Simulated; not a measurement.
# Ge_Sr in SrO (Fm-3m): charge-transition levels and formation energies

Charge states of Ge_Sr in SrO (Fm-3m), set against the band edges. Model: a cell of 54 host atoms with 1 Sr taken out and 1 Ge put in.

Method: place-levels on r2SCAN runs: charge-transition levels and formation energies with image-charge correction and potential alignment at the atomic sites; PAW set soft_1.

## 1. The structure

The cell holds 54 atoms: 26 Sr, 27 O and 1 Ge. Cell: a = 10.947 Å, b = 10.947 Å, c = 10.947 Å, α = 60.0°, β = 60.0°, γ = 60.0°. It derives from SrO (space group Fm-3m). Nearest the centre at fractional (0.500, 0.500, 0.500): Ge27 at 0.00 Å, O30 at 2.58 Å, O34 at 2.58 Å, O46 at 2.58 Å, O36 at 2.58 Å, O52 at 2.58 Å, O48 at 2.58 Å, Sr45 at 3.65 Å.

The host's dielectric constants go in as inputs: 3.86 for the electrons alone, 21.43 with the ions, computed on the host (DFPT, PBEsol, on the r2SCAN cell), and a cell off the functional's own equilibrium shifts the ionic part.

The cell's shortest repeat is 10.9 Å.

## 2. The runs of each charge state

A transition level is the Fermi level at which two charge states cost the same, so each charge needs its own total energy, at its own relaxed structure.

Each atom starts 0.05 Å or so off its site in a random direction: a symmetric start keeps its symmetry, and would miss off-centre moves and Jahn–Teller distortions. Forces are taken at one point at (¼, ¼, ¼). The cell holds 1 electron more than the neutral one, with a uniform background that keeps it neutral on the whole. The electron count is odd, so at least one spin is unpaired; this run locks the moment at 1 μB.

The sampling was tested on the host first: at the k-points planned (1x1x1 shifted 0.25 0.25 0.25) its energy lies 0.003 eV an atom from the dense-mesh value, under the bound of 0.02 eV set for this test; that bounds the host's error, not the defect's.

One state's input; the others differ in charge, spin, start and seed, and in occupations where the table says so.

Input file qm1_M1.relax/input.yaml:

```yaml
crystal:
  lattice:
    - [0.0, 7.74040792, 7.74040792]
    - [7.74040792, 0.0, 7.74040792]
    - [7.74040792, 7.74040792, 0.0]
  atoms:
    - { symbol: Sr, position: [0.16666667, 0.16666667, 0.16666667] }
    - { symbol: O, position: [0.0, 0.0, 0.0] }
[... 6 atom lines left out ...]
    - { symbol: Sr, position: [0.16666667, 0.5, 0.5] }
[... 1 atom line left out ...]
    - { symbol: Sr, position: [0.16666667, 0.5, 0.83333333] }
[... 3 atom lines left out ...]
    - { symbol: Sr, position: [0.16666667, 0.83333333, 0.5] }
[... 5 atom lines left out ...]
    - { symbol: Sr, position: [0.5, 0.16666667, 0.5] }
[... 1 atom line left out ...]
    - { symbol: Sr, position: [0.5, 0.16666667, 0.83333333] }
[... 1 atom line left out ...]
    - { symbol: Sr, position: [0.5, 0.5, 0.16666667] }
[... 1 atom line left out ...]
    - { symbol: Ge, position: [0.5, 0.5, 0.5] }
[... 1 atom line left out ...]
    - { symbol: Sr, position: [0.5, 0.5, 0.83333333] }
    - { symbol: O, position: [0.33333333, 0.33333333, 0.66666667] }
    - { symbol: Sr, position: [0.5, 0.83333333, 0.16666667] }
[... 1 atom line left out ...]
    - { symbol: Sr, position: [0.5, 0.83333333, 0.5] }
    - { symbol: O, position: [0.33333333, 0.66666667, 0.33333333] }
[... 1 atom line left out ...]
    - { symbol: O, position: [0.33333333, 0.66666667, 0.66666667] }
[... 2 atom lines left out ...]
    - { symbol: Sr, position: [0.83333333, 0.16666667, 0.5] }
[... 2 atom lines left out ...]
    - { symbol: O, position: [0.66666667, 0.0, 0.66666667] }
    - { symbol: Sr, position: [0.83333333, 0.5, 0.16666667] }
[... 1 atom line left out ...]
    - { symbol: Sr, position: [0.83333333, 0.5, 0.5] }
    - { symbol: O, position: [0.66666667, 0.33333333, 0.33333333] }
[... 1 atom line left out ...]
    - { symbol: O, position: [0.66666667, 0.33333333, 0.66666667] }
[... 3 atom lines left out ...]
    - { symbol: O, position: [0.66666667, 0.66666667, 0.33333333] }
[... 1 atom line left out ...]
    - { symbol: O, position: [0.66666667, 0.66666667, 0.66666667] }
  host:
    repeats: [3, 3, 3]
    atoms:
      - { symbol: Sr, position: [0.5, 0.5, 0.5] }
      - { symbol: O, position: [0.0, 0.0, 0.0] }
total_charge: -1
basis:
  ecutwfc: 500
  xc_grid: 2
hamiltonian:
  xc: r2scan
  pseudopotentials: { kind: paw, paw: { folder: soft_1 } }
kpoints:
  mp_grid: { grid: [1, 1, 1], shift: [0.25, 0.25, 0.25] }
magnetization:
  spin_polarized: true
  initial_magnetization: 1
  spin_locking: { lock_magnetization: hard }
scf:
  occupations: { method: fixed }
  max_iter: 80
output:
  forces: true
  charged_corrections:
    epsilon: 3.86
    static_epsilon: 21.43
    defect_position: [0.5, 0.5, 0.5]
relax:
  f_tol: 0.02
  max_steps: 80
  random_displacement: { amplitude: 0.05, seed: 7073 }
checkpoint:
  write: "../qm1_M1.relax.run"
  compress: false
  write_wavefunctions: true
  write_every: 100000
```

Command:

```console
> dft run input.yaml --threads 8 --pin off --max-ram 15073MiB --backend cpu --events-out ev --progress --plain --runs-dir out
```

Defect states can disperse in a cell of this size, so the energy is taken again at a 2×2×2 shifted mesh, on the relaxed structure.

The run of this state that the levels use, under r2SCAN:

Input file qm1_M1.point/input.yaml:

```yaml
crystal:
  checkpoint: "../qm1_M1.relax.run"
  host: checkpoint
total_charge: -1
basis:
  ecutwfc: 500
  xc_grid: 2
hamiltonian:
  xc: r2scan
  pseudopotentials: { kind: paw, paw: { folder: soft_1 } }
kpoints:
  mp_grid: { grid: [2, 2, 2], shift: [0.5, 0.5, 0.5] }
magnetization:
  spin_polarized: true
  initial_magnetization: 1
  spin_locking: { lock_magnetization: hard }
scf:
  occupations: { method: fermi_dirac, width: 0.01 }
  max_iter: 80
output:
  forces: true
  eigenvalues: true
  charged_corrections:
    epsilon: 3.86
    static_epsilon: 21.43
    defect_position: [0.5, 0.5, 0.5]
  eigenstates: { localisation: true }
  populations: true
  efg: {}
  band_densities: [{ bands: [v1, v1] }, { bands: [c1, c1] }]
  write_density: true
  write_potential: true
  volumetric_format: npy
checkpoint:
  read: "../qm1_M1.relax.run"
  write: "../qm1_M1.point.run"
  compress: false
  write_wavefunctions: false
  write_every: 100000
```

Relaxations under r2SCAN at one point at (¼, ¼, ¼); times on 8 threads of Arm Neoverse V2, shared host:

```csv
charge,moment (μB),occupations,outcome,steps,largest displacement against the far atoms (Å),time
−1,1,fixed,converged,15,0.70,5.4 min
0,0,fixed,converged,11,0.52,1.8 min
+1,1,fixed,converged,11,0.56,3.6 min
+2,0,fixed,converged,8,0.54,99 s
```

Single points under r2SCAN at a 2×2×2 shifted mesh; times on 8 threads of Arm Neoverse V2, shared host:

```csv
charge,moment (μB),occupations,outcome,time
−1,1,fermi-dirac,converged,3 min
0,0,fermi-dirac,converged,59 s
+1,1,fermi-dirac,converged,2.4 min
+2,0,fermi-dirac,converged,59 s
```

Distances (Å) from Ge27 to the nearest atoms after relaxation with r2SCAN:

```csv
charge,moment (μB),1.,2.,3.,4.,5.,6.
−1,1,O 2.04,O 2.04,O 3.02,O 3.06,Sr 3.15,Sr 3.31
0,0,O 2.02,O 2.02,O 2.02,O 3.17,O 3.17,O 3.17
+1,1,O 1.86,O 1.86,O 1.86,O 3.13,O 3.13,O 3.13
+2,0,O 2.04,O 2.04,O 2.04,O 2.04,O 2.05,O 2.05
```

## 3. Levels against the band edges, r2SCAN

A charged cell interacts with its images and the background, and its potential has another zero than the host's. place-levels removes the first by a point-charge model, screened by the static dielectric constant since the ions have relaxed around the charge, and the second by comparing potentials at atoms far from the defect.

The host is a run of the defect-free crystal in the same cutoffs, grids and k-points, so that basis and sampling errors cancel in part in the differences. Its band edges come from a run of the primitive cell that searches the zone for them. Chemical potentials are energies per atom of Sr (fcc) and Ge (diamond), run with the same functional and cutoff.

Input file levels.point.yaml:

```yaml
host:
  run: host.point.run
  levels_from: { run: edges.point.run }
states: [qm1_M1.point.run, q0.point.run, qp1_M1.point.run, qp2.point.run]
geometry_from:
  qm1_M1.point.run: qm1_M1.relax.run
  q0.point.run: q0.relax.run
  qp1_M1.point.run: qp1_M1.relax.run
  qp2.point.run: qp2.relax.run
chemical_potentials:
  Sr:
    energy: -3555.131429
    dataset: "<sha256 of the dataset>"
  Ge:
    energy: -4302.915218
    dataset: "<sha256 of the dataset>"
epsilon: 3.86
static_epsilon: 21.43
vertical:
  - { from: qm1_M1.point.run, to: qm1_M1.point_neutral.run }
  - { from: qp1_M1.point.run, to: qp1_M1.point_neutral.run }
  - { from: qp2.point.run, to: qp2.point_neutral.run }
```

Command:

```console
> dft place-levels levels.point.yaml -- --threads 8 --pin off --max-ram 15073MiB
```

Numbers of over 12 decimals in the logs are rounded to 6 here.

The log of the run:

```text
[... repeated set-up lines and file paths are left out, and long positions are rounded to six places ...]
(+2/+1) 1.132 eV above the valence edge, 2.667 eV under the conduction edge
(+1/0) 1.526 eV above the valence edge, 2.273 eV under the conduction edge
(0/-1) 3.858 eV above the valence edge, in the conduction band
formation energy of charge +2: +1.663 eV with the Fermi level at the valence edge
formation energy of charge +1: +2.796 eV with the Fermi level at the valence edge
formation energy of charge 0: +4.322 eV with the Fermi level at the valence edge
formation energy of charge -1: +8.180 eV with the Fermi level at the valence edge
vertical -1 to 0: no energy, since no alignment is typed
  the change from vertical[0].from (qm1_M1.point.run) to vertical[0].to (qm1_M1.point_neutral.run): by its potential at epsilon 3.86 it stands at 0.496 0.404 0.495, with an rms radius of about 2.0 Å (1.2 1.1 1.2 Å across the planes of the cell's vectors); [...]
vertical +1 to 0: no energy, since no alignment is typed
  the change from vertical[1].from (qp1_M1.point.run) to vertical[1].to (qp1_M1.point_neutral.run): by its potential at epsilon 3.86 it stands at 0.486 0.486 0.486, with an rms radius of about 2.1 Å (1.2 1.2 1.2 Å across the planes of the cell's vectors); [...]
vertical +2 to 0: no energy, since no alignment is typed
  the change from vertical[2].from (qp2.point.run) to vertical[2].to (qp2.point_neutral.run): by its potential at epsilon 3.86 it stands at 0.500 0.500 0.500, with an rms radius of about 4.7 Å (2.7 2.7 2.7 Å across the planes of the cell's vectors); [...]
  edges by r2scan of host.levels_from (edges.point.run), its mesh sampled to repeats of 32.84 Å (the valence edge +0.086 eV and the conduction edge -0.223 eV from those of the host's own run), gap 3.799 eV; the host is sampled to repeats of 21.89 Å
  the defect's cells are sampled to repeats of 21.89 Å, like sampling
  charge +2: -112192.0992 eV with its correction of +0.207 eV, at epsilon 21.43, aligned at sites: -0.0953 eV, mean over 21 atomic sites at or beyond 5.47 Å from the defect at [0.5000, 0.5000, 0.5000], with +0.000000 for the charge's moments and without [...]
  charge +1: -112183.4511 eV with its correction of +0.015 eV, at epsilon 21.43, aligned at sites: -0.0848 eV, mean over 21 atomic sites at or beyond 5.47 Å from the defect at [0.5000, 0.5000, 0.5000], with +0.000000 for the charge's moments and without [...]
  charge 0: +0.000 eV for its dipole among its images, +0.109 omitted
  charge -1: -112163.0353 eV with its correction of +0.217 eV, at epsilon 21.43, aligned at sites: -0.1170 eV, mean over 21 atomic sites at or beyond 5.47 Å from the defect at [0.5000, 0.5000, 0.5000], with -0.000000 for the charge's moments and without [...]
  of states[3] (qp2.point.run): it parts from the run at its places by a charge that spreads by about 2.7 Å along one vector (1.5 Å or more is wide), by its potential at epsilon 3.86, taken for that of held ions (one typed too small widens it), where the cell [...]
  of states[2] (qp1_M1.point.run): its alignment with the host at atomic sites is doubtful: the cell is too small to show whether the defect's potential has decayed: take a larger one; stability_check_not_made
  of states[1] (q0.point.run): its alignment with the host at atomic sites is doubtful: the cell is too small to show whether the defect's potential has decayed: take a larger one; [...]
  of states[0] (qm1_M1.point.run): its alignment with the host at atomic sites is doubtful: the cell is too small to show whether the defect's potential has decayed: take a larger one; stability_check_not_made
  of vertical[0].from (qm1_M1.point.run): stability_check_not_made
  of vertical[1].from (qp1_M1.point.run): stability_check_not_made
  of vertical[2].from (qp2.point.run): it parts from the run at its places by a charge that spreads by about 2.7 Å along one vector (1.5 Å or more is wide), by its potential at epsilon 3.86, taken for that of held ions (one typed too small widens it), where [...]
  vertical[2].to (qp2.point_neutral.run): levels filled in part (TS 0.015 eV): its energy is of no whole electron's
```

Wall time 0.44 s (8 threads of Arm Neoverse V2, shared host).

Levels between the charges placed, in eV above the valence top:

```csv
,gap (eV),(+2/+1),(+1/0),(0/−1)
r2SCAN,3.80,1.13,1.53,3.86
```

Corrections by state:

```csv
charge,moment (μB),image terms and alignment (eV),band filling (eV),ε used,"over the lowest of its charge, as the program ranks them, band filling apart (eV)"
+2,0.0,0.207,-,21.43,0.000
+1,1.0,0.015,-,21.43,0.000
0,0.0,0.000,-,-,0.000
−1,1.0,0.217,-,21.43,0.000
```

The charged structures listed were also run neutral, and place-levels reads from each pair, by the potential or the spins, how wide the charge is by which they differ; that can be the carrier of either run.

```csv
charge,rms radius (Å),spread where it is widest against the cell (Å),wide from (Å),reading
+2,4.7,2.70,1.55,wide
+1,2.1,1.20,1.55,narrow
−1,2.0,1.22,1.55,narrow
```

The neutral runs of these pairs need not share the spin of the lowest neutral state, and very wide values only mean spread over the cell.

From the program's caveats on the states, each cut to its opening words:

- charge +2: it parts from the run at its places by a charge that spreads by about 2.7 Å along one vector (1.5 Å or more is wide), by its potential at epsilon 3.86, taken [...]
- charge +2, +1 (1 μB), 0, −1 (1 μB): its alignment with the host at atomic sites is doubtful: the cell is too small to show whether the defect's potential has decayed: take a larger one
- charge +1 (1 μB), −1 (1 μB): flagged: stability check not made
- charge 0: the far atoms show a dipole or second moment of the defect's charge, for which the correction takes or leaves out 0.109 eV: further moments aren't read, and [...]

Chemical potentials of the elements' reference phases, run alike. Formation energy by charge state (elemental references; gap 3.80 eV):

```csv
charge,at valence top (eV),at conduction bottom (eV),correction included (eV)
+2,1.66,9.26,0.21
+1,2.80,6.59,0.01
0,4.32,4.32,0.00
−1,8.18,4.38,0.22
```

(Fermi level (eV), lowest formation energy (eV)): (0.00, 1.66), (0.35, 2.35), (0.69, 3.04), (1.04, 3.73), (1.38, 4.18), (1.73, 4.32), (2.07, 4.32), (2.42, 4.32), (2.76, 4.32), (3.11, 4.32), (3.45, 4.32), (3.80, 4.32)

## 4. The same at the relaxations' own k-points

The relaxations' own energies give the levels at their sampling, for comparison.

Input file levels.relax_mesh.yaml:

```yaml
host:
  run: host.relax.run
  levels_from: { run: edges.relax.run }
states: [qm1_M1.relax.run, q0.relax.run, qp1_M1.relax.run, qp2.relax.run]
chemical_potentials:
  Sr:
    energy: -3555.131429
    dataset: "<sha256 of the dataset>"
  Ge:
    energy: -4302.915218
    dataset: "<sha256 of the dataset>"
```

Command:

```console
> dft place-levels levels.relax_mesh.yaml -- --threads 8 --pin off --max-ram 15073MiB
```

The log of the run:

```text
(+2/+1) 1.120 eV above the valence edge, 2.678 eV under the conduction edge
(+1/0) 1.513 eV above the valence edge, 2.286 eV under the conduction edge
(0/-1) 3.866 eV above the valence edge, in the conduction band
formation energy of charge +2: +1.637 eV with the Fermi level at the valence edge
formation energy of charge +1: +2.758 eV with the Fermi level at the valence edge
formation energy of charge 0: +4.270 eV with the Fermi level at the valence edge
formation energy of charge -1: +8.136 eV with the Fermi level at the valence edge
  edges by r2scan of host.levels_from (edges.relax.run), its mesh sampled to repeats of 32.84 Å (the valence edge +0.075 eV and the conduction edge -0.477 eV from those of the host's own run), gap 3.799 eV; the host is sampled to repeats of 10.95 Å
[... the lines on each state left out ...]
```

Elapsed: 0.15 s, on 8 threads.

Levels between neighbouring charges, in eV above the valence top:

```csv
,gap (eV),(+2/+1),(+1/0),(0/−1)
"one point at (¼, ¼, ¼)",3.80,1.12,1.51,3.87
a 2×2×2 shifted mesh,3.80,1.13,1.53,3.86
```

Going from one point at (¼, ¼, ¼) to a 2×2×2 shifted mesh moves the levels that carry no band-filling term by up to 0.01 eV and formation energies against the elements by up to 0.05 eV.

## 5. Summary of results

| Property | Result |
| --- | --- |
| gap of the host | 3.80 eV (r2SCAN) |
| level (plus 2/plus 1) | 1.13 eV above the valence top |
| level (plus 1/0) | 1.53 eV above the valence top |
| level (0/minus 1) | 3.86 eV above the valence top, past the conduction bottom |
| lowest of the charges placed, just above the valence top (0.02 eV) | +2 |
| lowest of the charges placed, just below the conduction bottom (0.02 eV) | 0 |
| lowest formation energy at mid-gap of the charges run, elemental references | 4.32 eV |

What this shows: Of the charges placed (−1, 0, +1 and +2), the lowest changes at 1.13 eV (+2/+1) and 1.53 eV (+1/0) above the valence top, in a gap of 3.80 eV. (0/−1) lies 0.06 eV from a band edge, less than the doubt on such levels. Charges above +2 were not placed, so these runs say nothing of levels that involve them. States placed: +2 at 0 μB; +1 at 1 μB; 0 at 0 μB; −1 at 1 μB. Other spin states or structures, where not listed, weren't placed. Ge is taken at its element; compounds, which aren't counted here, bound the chemical potentials and would shift these formation energies. Going from one point at (¼, ¼, ¼) to a 2×2×2 shifted mesh moves the levels that carry no band-filling term by up to 0.01 eV and formation energies against the elements by up to 0.05 eV. The program doubts the alignment of potentials for at least one state, a sign that the cell is small. What this leaves open: r2SCAN makes the gap too small and tends to spread out bound carriers; where a gas molecule sets a chemical potential or the host's formation energy, its binding is uncorrected.

[Logs are printed without paths, hosts, clocks, repeated set-up lines and the standing remarks that a program may print on its own settings, such as how far it seeks lower states.]

[Hosts, paths, dates, database ids (printed as entryN), source tags and the programs' standing remarks are cut or masked in the printed files.]

[Where a table of states has a column of steps, it counts the stored structures, which are thinned; the runs took as many ionic steps or more.]

[A defect's name tells the site on which it was built; relaxed atoms can leave that site.]

[For some hosts the program warned that the k-mesh of the response run may be too coarse for force constants and the static dielectric constant; such warnings are not shown here.]
